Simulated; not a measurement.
# H_Cl in NaCl (Fm-3m), charge +1

Aim: the structure, spin and electronic states of H_Cl in NaCl (Fm-3m) with charge +1. The model is a cell of 54 host atoms with 1 Cl taken out and 1 H put in.

Program: an electronic-structure code. Level of theory: plane-wave PAW DFT, PBEsol and r2SCAN; relaxation and single points of a defect supercell at fixed charge in a uniform background. Results are calculated unless marked as measured.

## Step 1: The structure

The cell holds 54 atoms: 27 Na, 26 Cl and 1 H. Cell: a = 11.883 Å, b = 11.883 Å, c = 11.883 Å, α = 60.0°, β = 60.0°, γ = 60.0°. It derives from NaCl (space group Fm-3m). Nearest the centre at fractional (0.500, 0.500, 0.500): H28 at 0.00 Å, Na51 at 2.80 Å, Na47 at 2.80 Å, Na35 at 2.80 Å, Na45 at 2.80 Å, Na29 at 2.80 Å, Na33 at 2.80 Å, Cl10 at 3.96 Å. The cell carries charge +1.

As a file:

```xyz
54
Lattice="0.0000 8.4029 8.4029 8.4029 0.0000 8.4029 8.4029 8.4029 0.0000" Properties=species:S:1:pos:R:3 pbc="T T T"
Na    0.0000    0.0000    0.0000
Cl    2.8010    2.8010    2.8010
Na    2.8010    2.8010    0.0000
Cl    5.6019    5.6019    2.8010
Na    5.6019    5.6019    0.0000
Cl    8.4029    8.4029    2.8010
Na    2.8010    0.0000    2.8010
Cl    5.6019    2.8010    5.6019
Na    5.6019    2.8010    2.8010
Cl    8.4029    5.6019    5.6019
Na    8.4029    5.6019    2.8010
Cl   11.2038    8.4029    5.6019
Na    5.6019    0.0000    5.6019
Cl    8.4029    2.8010    8.4029
Na    8.4029    2.8010    5.6019
Cl   11.2038    5.6019    8.4029
Na   11.2038    5.6019    5.6019
Cl   14.0048    8.4029    8.4029
Na    0.0000    2.8010    2.8010
Cl    2.8010    5.6019    5.6019
Na    2.8010    5.6019    2.8010
Cl    5.6019    8.4029    5.6019
Na    5.6019    8.4029    2.8010
Cl    8.4029   11.2038    5.6019
Na    2.8010    2.8010    5.6019
Cl    5.6019    5.6019    8.4029
Na    5.6019    5.6019    5.6019
H     8.4029    8.4029    8.4029
Na    8.4029    8.4029    5.6019
Cl   11.2038   11.2038    8.4029
Na    5.6019    2.8010    8.4029
Cl    8.4029    5.6019   11.2038
Na    8.4029    5.6019    8.4029
Cl   11.2038    8.4029   11.2038
Na   11.2038    8.4029    8.4029
Cl   14.0048   11.2038   11.2038
Na    0.0000    5.6019    5.6019
Cl    2.8010    8.4029    8.4029
Na    2.8010    8.4029    5.6019
Cl    5.6019   11.2038    8.4029
Na    5.6019   11.2038    5.6019
Cl    8.4029   14.0048    8.4029
Na    2.8010    5.6019    8.4029
Cl    5.6019    8.4029   11.2038
Na    5.6019    8.4029    8.4029
Cl    8.4029   11.2038   11.2038
Na    8.4029   11.2038    8.4029
Cl   11.2038   14.0048   11.2038
Na    5.6019    5.6019   11.2038
Cl    8.4029    8.4029   14.0048
Na    8.4029    8.4029   11.2038
Cl   11.2038   11.2038   14.0048
Na   11.2038   11.2038   11.2038
Cl   14.0048   14.0048   14.0048
```

Known beforehand: the electronic dielectric constant, 2.56, and the static one, 6.02, from a response run on this crystal (DFPT, PBEsol) at that run's own cell.

The cell's shortest repeat is 11.9 Å.

Spin is on, and the cell's moment is fixed at 1 μB.

## Step 2: Geometry, PBEsol

Random displacements of about 0.05 Å break the site symmetry at the start, so that the relaxation can reach a distorted minimum if there is one. Forces are taken at one point at (¼, ¼, ¼). The cell holds 1 electron fewer than the neutral one, with a uniform background that keeps it neutral on the whole. The electron count is odd, so at least one spin is unpaired; this run locks the moment at 1 μB.

qp1_M1.relax/input.yaml

```yaml
crystal:
  lattice:
    - [0.0, 2.80096063, 2.80096063]
    - [2.80096063, 0.0, 2.80096063]
    - [2.80096063, 2.80096063, 0.0]
  atoms:
    - { symbol: Na, position: [0.0, 0.0, 0.0] }
    - { symbol: Cl, position: [0.5, 0.5, 0.5] }
  supercell: [3, 3, 3]
  defects: [{ substitution: { at: 27, symbol: H } }]
total_charge: 1
basis:
  ecutwfc: 420
  xc_grid: 2
hamiltonian:
  xc: pbesol
  pseudopotentials: { kind: paw, paw: { folder: soft_1 }, xc_functional: pbe }
kpoints:
  mp_grid: { grid: [1, 1, 1], shift: [0.25, 0.25, 0.25] }
magnetization:
  spin_polarized: true
  initial_magnetization: 1
  spin_locking: { lock_magnetization: hard }
scf:
  occupations: { method: fixed }
  max_iter: 60
output:
  forces: true
  charged_corrections: { epsilon: 2.56, static_epsilon: 6.02 }
relax:
  f_tol: 0.02
  max_steps: 80
  random_displacement: { amplitude: 0.05, seed: 4406 }
checkpoint:
  write: "../qp1_M1.relax.run"
  compress: false
  write_wavefunctions: true
  write_every: 100000
```

Launch:

```
$ dft run input.yaml --threads 4 --pin off --max-ram 7536MiB --backend cpu --events-out ev --progress --plain --runs-dir out
```

Numbers of over 12 decimals in the logs are rounded to 6 here.

What it wrote:

```text
[... repeated set-up lines and file paths are left out, and long positions are rounded to six places ...]
Engine: dft, aarch64-unknown-linux-gnu
Pseudopotentials: kind: paw
Pseudopotential: Na, paw, valence charge 9, recommended cutoff 420 eV (normal), soft_1/Na.paw
Pseudopotential: Cl, paw, valence charge 7, recommended cutoff 420 eV (normal), soft_1/Cl.paw
Pseudopotential: H, paw, valence charge 1, recommended cutoff 420 eV (normal), soft_1/H.paw
Functional definition: PBEsol
  exchange = pbesol_x
  correlation = pbesol_c
Crystal: 54 atoms, lattice volume = 1186.628 Å³
Basis set: ecut = 420 eV, 23289 PW (Γ), exchange–correlation on 160×160×160 points (8 copies of the dense FFT grid, shifted against one another)
Bands: 267, of which v1, the nominal top of the filled ones, is band 213 counted from 1 (212 counted from 0)
Symmetry: 1 space group operations
k-points: 1
Non-local potential: Na, projectors of the file, l = 0: 3, l = 1: 2, l = 2: 1
Non-local potential: Cl, projectors of the file, l = 0: 2, l = 1: 2, l = 2: 1
Non-local potential: H, projectors of the file, l = 0: 2, l = 1: 1
PAW form: soft (Blöchl's): semilocal exchange-correlation on the pseudo side does not see the compensation charge
PAW frozen core: Na, regenerated for the run's functional, and the local potential with it (the file was generated under x = pbe(κ = 0.804, μ = 0.219515), c = pbe(β = 0.066725))
PAW frozen core: Cl, regenerated for the run's functional, and the local potential with it (the file was generated under x = pbe(κ = 0.804, μ = 0.219515), c = pbe(β = 0.066725))
PAW one-centre angular grid: Na, 110 points (default); XC on 64 Gauss nodes
PAW one-centre angular grid: Cl, 110 points (default); XC on 64 Gauss nodes
PAW one-centre angular grid: H, 110 points (default); XC on 64 Gauss nodes
Initial density: superposition of atomic densities (chi_scale 0.1, normalization cell, long waves kept (reshape's long-wave potential 0.27 eV rms))
Starting moments: Σ|m| = 1 μB on 54 of 54 sites
Initial wavefunctions: pseudopotential atomic-orbital guess
Functional: x = pbesol(κ = 0.804, μ = 0.123457), c = pbesol(β = 0.046)
SCF iter   1: F=—  HF=-67570.696958 eV  |F-HF|=—  |Δ(HF+E_count)|=         —  Δρ=4.05e-2 (↑3.76e-2 ↓4.05e-2)  dr2=6.47e1  dr2_m=6.01e-2  M=1.000 μB ∫|m|=1.035 μB  β_m=0.30  ethr=3.10e-3  ⟨swp⟩=5.0  Hψ=1458  notcnv=0  defer=100
preconditioner: auto → Resta (q_TF=auto, 2.299 Å⁻¹)  ε∞=2.9  [insulator: Δε(μ)=0.031 eV  Ē_g=11.192 eV  n_scr=258 (ndim 8)  ℏωp=15.6 eV  f_vac=0.000  ε∞_Penn≈2.9]
spin=Collinear: Resta preconditioning applied to the charge; magnetization (m = ρ↑ − ρ↓) channel mixes plain (no charge-response kernel on spin).
SCF iter   2: F=—  HF=-67551.151358 eV  |F-HF|=—  |Δ(HF+E_count)|=    1.95e1  Δρ=2.36e-2 (↑2.15e-2 ↓2.36e-2)  dr2=2.50e1  dr2_m=2.94e-2  M=1.000 μB ∫|m|=1.036 μB  β_m=0.51  ethr=3.10e-3  ⟨swp⟩=3.0  Hψ=951  notcnv=0  defer=103
SCF iter   3: F=—  HF=-67541.511917 eV  |F-HF|=—  |Δ(HF+E_count)|=    9.64e0  Δρ=1.11e-2 (↑4.78e-3 ↓1.11e-2)  dr2=4.67e0  dr2_m=2.62e-1  M=1.000 μB ∫|m|=1.142 μB  β_m=0.59  ethr=3.10e-3  ⟨swp⟩=3.5  Hψ=954  notcnv=0  defer=103
SCF iter   4: F=—  HF=-67540.548358 eV  |F-HF|=—  |Δ(HF+E_count)|=   9.64e-1  Δρ=5.79e-3 (↑3.09e-3 ↓5.79e-3)  dr2=1.30e0  dr2_m=1.07e-1  M=1.000 μB ∫|m|=1.086 μB  β_m=0.79  ethr=1.10e-3  ⟨swp⟩=3.5  Hψ=543  notcnv=0  defer=104
SCF iter   5: F=—  HF=-67540.366983 eV  |F-HF|=—  |Δ(HF+E_count)|=   1.81e-1  Δρ=1.17e-3 (↑1.07e-3 ↓1.17e-3)  dr2=6.07e-2  dr2_m=1.62e-3  M=1.000 μB ∫|m|=1.041 μB  β_m=0.90  ethr=3.05e-4  ⟨swp⟩=3.5  Hψ=821  notcnv=0  defer=104
SCF iter   6: F=—  HF=-67540.382723 eV  |F-HF|=—  |Δ(HF+E_count)|=   1.57e-2  Δρ=5.03e-4 (↑3.47e-4 ↓5.03e-4)  dr2=1.01e-2  dr2_m=2.57e-4  M=1.000 μB ∫|m|=1.039 μB  β_m=0.87  ethr=1.43e-5  ⟨swp⟩=3.5  Hψ=698  notcnv=0  defer=105
SCF iter   7: F=—  HF=-67540.383275 eV  |F-HF|=—  |Δ(HF+E_count)|=   5.52e-4  Δρ=1.93e-4 (↑9.37e-5 ↓1.93e-4)  dr2=1.19e-3  dr2_m=1.05e-4  M=1.000 μB ∫|m|=1.040 μB  β_m=0.93  ethr=2.38e-6  ⟨swp⟩=3.0  Hψ=627  notcnv=0  defer=105
SCF iter   8: F=—  HF=-67540.384657 eV  |F-HF|=—  |Δ(HF+E_count)|=   1.38e-3  Δρ=8.32e-5 (↑3.84e-5 ↓8.32e-5)  dr2=2.98e-4  dr2_m=1.23e-5  M=1.000 μB ∫|m|=1.040 μB  β_m=0.87  ethr=2.79e-7  ⟨swp⟩=2.0  Hψ=695  notcnv=0  defer=105
SCF iter   9: F=—  HF=-67540.384642 eV  |F-HF|=—  |Δ(HF+E_count)|=   1.55e-5  Δρ=4.28e-5 (↑1.24e-5 ↓4.28e-5)  dr2=5.93e-5  dr2_m=5.43e-6  M=1.000 μB ∫|m|=1.040 μB  β_m=0.88  ethr=7.01e-8  ⟨swp⟩=2.5  Hψ=598  notcnv=0  defer=105
SCF iter  10: F=—  HF=-67540.384657 eV  |F-HF|=—  |Δ(HF+E_count)|=   1.52e-5  Δρ=2.92e-5 (↑7.18e-6 ↓2.92e-5)  dr2=2.99e-5  dr2_m=2.47e-6  M=1.000 μB ∫|m|=1.040 μB  β_m=0.88  ethr=1.40e-8  ⟨swp⟩=2.0  Hψ=592  notcnv=0  defer=105
SCF iter  11: F=—  HF=-67540.384659 eV  |F-HF|=—  |Δ(HF+E_count)|=   2.01e-6  Δρ=1.86e-5 (↑3.21e-6 ↓1.86e-5)  dr2=1.47e-5  dr2_m=9.44e-7  M=1.000 μB ∫|m|=1.040 μB  β_m=0.94  ethr=7.04e-9  ⟨swp⟩=2.5  Hψ=542  notcnv=0  defer=105
SCF iter  12: F=-67540.384658 eV  HF=-67540.384658 eV  |F-HF|=2.60e-7  |Δ(HF+E_count)|=   4.47e-7  Δρ=4.07e-6 (↑1.24e-6 ↓4.07e-6)  dr2=5.70e-7  dr2_m=3.78e-8  M=1.000 μB ∫|m|=1.040 μB  ethr=2.35e-9  ⟨swp⟩=3.5  Hψ=1339  notcnv=0
SCF 1 converged in 12 iterations: F = -67540.384658 eV  dr2 = 5.70e-7
  greatest PAW one-centre occupation: 0.999 electrons in one spin orbital (limit 2), on the Na atom at site 28 (counted from 0), in its partial waves of l = 0
relax step   1: F+E_penalty+E_count = -67540.38465807 eV  Δ(F+E_penalty+E_count) = +0.000e0 eV  max|allowed force component| = 5.306e-1 eV/Å  Δτ_max = 0.0000 Å  (12 SCF iters, dr2 threshold 1.00e-5 eV, accepted)
[... the SCF cycles and remarks between the steps are left out from here to the last step ...]
relax step   2: F+E_penalty+E_count = -67541.04814701 eV  Δ(F+E_penalty+E_count) = -6.635e-1 eV  max|allowed force component| = 1.900e-1 eV/Å  Δτ_max = 0.1949 Å  (7 SCF iters, dr2 threshold 1.76e-5 eV, accepted)
relax step   3: F+E_penalty+E_count = -67541.09708669 eV  Δ(F+E_penalty+E_count) = -4.894e-2 eV  max|allowed force component| = 6.260e-2 eV/Å  Δτ_max = 0.1024 Å  (6 SCF iters, dr2 threshold 2.26e-6 eV, accepted)
relax step   4: F+E_penalty+E_count = -67541.10473729 eV  Δ(F+E_penalty+E_count) = -7.651e-3 eV  max|allowed force component| = 2.784e-3 eV/Å  Δτ_max = 0.0240 Å  (6 SCF iters, dr2 threshold 4.25e-7 eV, accepted)
iter 1 solved again at ethr=1.21e-11 eV; its pass at ethr=3.10e-3 eV (dr2=5.13e-8 eV) is discarded
SCF iter   1: F=—  HF=-67541.104737 eV  |F-HF|=—  |Δ(HF+E_count)|=         —  Δρ=1.00e-6 (↑9.34e-7 ↓1.00e-6)  dr2=5.24e-8  dr2_m=6.01e-10  M=1.000 μB ∫|m|=1.028 μB  β_m=0.30  ethr=1.21e-11  ⟨swp⟩=1.0  Hψ=1322  notcnv=0  defer=100
SCF iter   2: F=-67541.104737 eV  HF=-67541.104737 eV  |F-HF|=1.26e-8  |Δ(HF+E_count)|=   3.75e-9  Δρ=6.23e-7 (↑5.88e-7 ↓6.23e-7)  dr2=2.04e-8  dr2_m=3.29e-10  M=1.000 μB ∫|m|=1.028 μB  ethr=1.21e-11  ⟨swp⟩=3.0  Hψ=1124  notcnv=0
SCF 5 converged in 2 iterations: F = -67541.104737 eV  dr2 = 2.04e-8
relax step   5: F+E_penalty+E_count = -67541.10473731 eV  Δ(F+E_penalty+E_count) = -1.483e-8 eV  max|allowed force component| = 2.798e-3 eV/Å  Δτ_max = 0.0000 Å  (2 SCF iters, accepted)
NSCF: frozen V_eff on 1 k-points
the band table was solved once a step of the walk had ended and its energy, with any forces and stress, was formed, with the checks that follow a solve (2630 applications of the Hamiltonian). They found nothing against the state; [...]
SCF converged after 2 iterations
Magnetization: 1.0000 μB (213.0000 up, 212.0000 down)
Absolute magnetization: 1.0280 μB (∫|ρ↑−ρ↓|, with the PAW one-centre terms)
Spin contamination: 0.0011 ħ² per cell (⟨S²⟩ above its minimum at these occupations)
Per-site moments (μB) at R_I (Å): [(8.688717789948015e-7, 1.130137), (4.873081822624678e-6, 1.153313), (0.000126776, 1.153742), [... 51 left out ...]
Free energy (F): -67541.104737 eV
Harris-Foulkes:  -67541.104737 eV  (|F-HF|=1.26e-8)
Internal energy: -67541.104737 eV  (E = F + TS)
E sigma→0 (E₀):  -67541.104737 eV
Fermi energy:    1.022752 (↑ 1.021797, ↓ 1.022752) eV
--- Per-component energies (eV) ---
  E_band       = -6295.011590
  E_kinetic    = 7053.919823
  E_local      = -45532.633865  (includes V_loc(G=0)·N_el)
  E_nonlocal   = 8348.183828
  E_hartree    = 15434.806633
  E_xc         = -3768.425958
  E_vxc        = -4313.784485  (∫ρ·V_xc dr)
  E_paw        = -24338.181116  (= ΣΔE_a)
  E_vpaw       = -2720.313000  (= ΣTr[D̂ρ^β])
  E_aug_tail   = 0.002788  (compensation charges beyond the density's cutoff)
  E_ewald      = -24742.292842
  E_core_change = 3.515970  (= ΣΔE_core)
  E_smearing   = -0.000000  (= −TS)
  E_closure    = 0.000000  (closes the sum)
  E_deformation_potential = 10.051703  (in the stress; not in F)
  Σ components = -67541.104737   (vs F -67541.104737, Δ=0.00e0)
--- Forces (eV/Å), atoms counted from 1 ---
  atom   1  Na    -0.00046543     0.00061362     0.00057139
  atom   2  Cl    -0.00036540     0.00038762    -0.00016136
  [... 9 atoms left out ...]
  atom  12  Cl     0.00267103    -0.00028308    -0.00168514
  [... 15 atoms left out ...]
  atom  28  H      0.00036603    -0.00042922     0.00048825
  atom  29  Na     0.00071549    -0.00048230     0.00110069
  atom  30  Cl    -0.00013173     0.00033086     0.00047909
  [... 1 atom left out ...]
  atom  32  Cl     0.00039832    -0.00147999     0.00042402
  atom  33  Na    -0.00035509     0.00199392     0.00130688
  [... 1 atom left out ...]
  atom  35  Na    -0.00204951     0.00109133     0.00157603
  [... 9 atoms left out ...]
  atom  45  Na     0.00147155    -0.00226926    -0.00038379
  [... 1 atom left out ...]
  atom  47  Na    -0.00062337    -0.00105608     0.00045396
  [... 3 atoms left out ...]
  atom  51  Na    -0.00079828    -0.00034640    -0.00182849
  [... 3 atoms left out ...]
  max |Σ_I F_I| component: 6.68e-5 eV/Å
--- Charged-cell corrections in eV (Makov–Payne, q = +1.000 e, ε = 6.020) ---
  F (periodic)     = -67541.104737  (uncorrected; the corrections below are reported, never added to it)
  E_corr1          = +0.326282  (monopole, q²α_M/2εL)
  F Makov-Payne    = -67540.778455  (F + E_corr1; no measured alignment; for a localised charge, not one spread in a band: unchecked)
  no potential alignment in this run, which stands beside a crystal: run the host's input off dft write-host-input, and read the two finished runs by dft place-levels (neither reads a slab, a wire or a sheet, whose cell leaves a vacuum)
--- Band table (eV) ---
  k-point 0 ↑: bands = ["-47.6788", "-47.6787", "-47.6783", "-47.6773", [... 259 left out ...] "10.8455", "10.8960", "10.8980", "10.8985"]
  k-point 0 ↓: bands = ["-47.6784", "-47.6783", "-47.6779", "-47.6768", [... 259 left out ...] "10.8523", "10.8964", "10.9016", "10.9022"]
--- Relaxed structure (5 steps of the walk, 5 accepted, 0 SCFs on fresh bases) ---
  F+E_penalty+E_count = -67541.10473731 eV   max|allowed force component| = 2.798e-3 eV/Å
  atoms:
    - { symbol: Na, position: [0.000573, -0.000201, 0.000512] }
    - { symbol: Cl, position: [0.166965, 0.166287, 0.166919] }
    [... 9 atoms left out ...]
    - { symbol: Cl, position: [0.173522, 0.499742, 0.827560] }
    [... 15 atoms left out ...]
    - { symbol: H, position: [0.501587, 0.495713, 0.502313] }
    - { symbol: Na, position: [0.320235, 0.319331, 0.680837] }
    - { symbol: Cl, position: [0.500545, 0.499840, 0.827655] }
    [... 1 atom left out ...]
    - { symbol: Cl, position: [0.500644, 0.827022, 0.173255] }
    - { symbol: Na, position: [0.320247, 0.680109, 0.320114] }
    [... 1 atom left out ...]
    - { symbol: Na, position: [0.320142, 0.680201, 0.680850] }
    [... 9 atoms left out ...]
    - { symbol: Na, position: [0.681111, 0.319387, 0.320096] }
    [... 1 atom left out ...]
    - { symbol: Na, position: [0.680937, 0.319502, 0.680985] }
    [... 3 atoms left out ...]
    - { symbol: Na, position: [0.680924, 0.680234, 0.320176] }
    [... 3 atoms left out ...]
```

Run time: 1.8 min. Hardware: 4 threads of Arm Neoverse V2, shared host; peak memory 3.3 GiB; 7 min of CPU time.

The steps of the relaxation:

```tsv
step	energy less that of the first step (eV)	largest force component (eV/Å)
1	0.0000	0.5306
2	-0.6635	0.1900
3	-0.7124	0.0626
4	-0.7201	0.0028
5	-0.7201	0.0028
```

The atoms that moved most (Å, from the sites as typed, ahead of the random displacement, the mean shift of all atoms taken out):

```tsv
atom	dx	dy	dz	length
Na29	-0.001	-0.001	-0.231	0.231
Na35	0.231	-0.001	0.000	0.231
Na51	0.001	0.000	0.231	0.231
Na47	0.002	0.231	0.001	0.231
Na45	-0.231	0.001	0.001	0.231
Na33	0.000	-0.231	0.000	0.231
Cl40	0.054	-0.053	0.000	0.075
Cl22	0.053	0.000	0.053	0.075
```

The largest force component ends at 0.0028 eV/Å, within the tolerance of 0.02 eV/Å. The energy fell by 0.72 eV, counted from the randomly displaced start.

Neighbours of H28 at the end:

```tsv
atom	distance (Å)
Na29	3.006
Na47	3.009
Na45	3.013
Na35	3.051
Na33	3.055
Na51	3.058
Cl24	3.852
Cl22	3.855
Cl40	3.856
Cl12	3.882
Cl30	3.885
Cl10	3.886
Cl46	3.890
Cl26	3.891
Cl44	3.894
```

[end of part 1 of 2]

[Logs are printed without paths, hosts, clocks, repeated set-up lines and the standing remarks that a program may print on its own settings, such as how far it seeks lower states.]

[Hosts, paths, dates, database ids (printed as entryN), source tags and the programs' standing remarks are cut or masked in the printed files.]

[A defect's name tells the site on which it was built; relaxed atoms can leave that site.]

[For some hosts the program warned that the k-mesh of the response run may be too coarse for force constants and the static dielectric constant; such warnings are not shown here.]
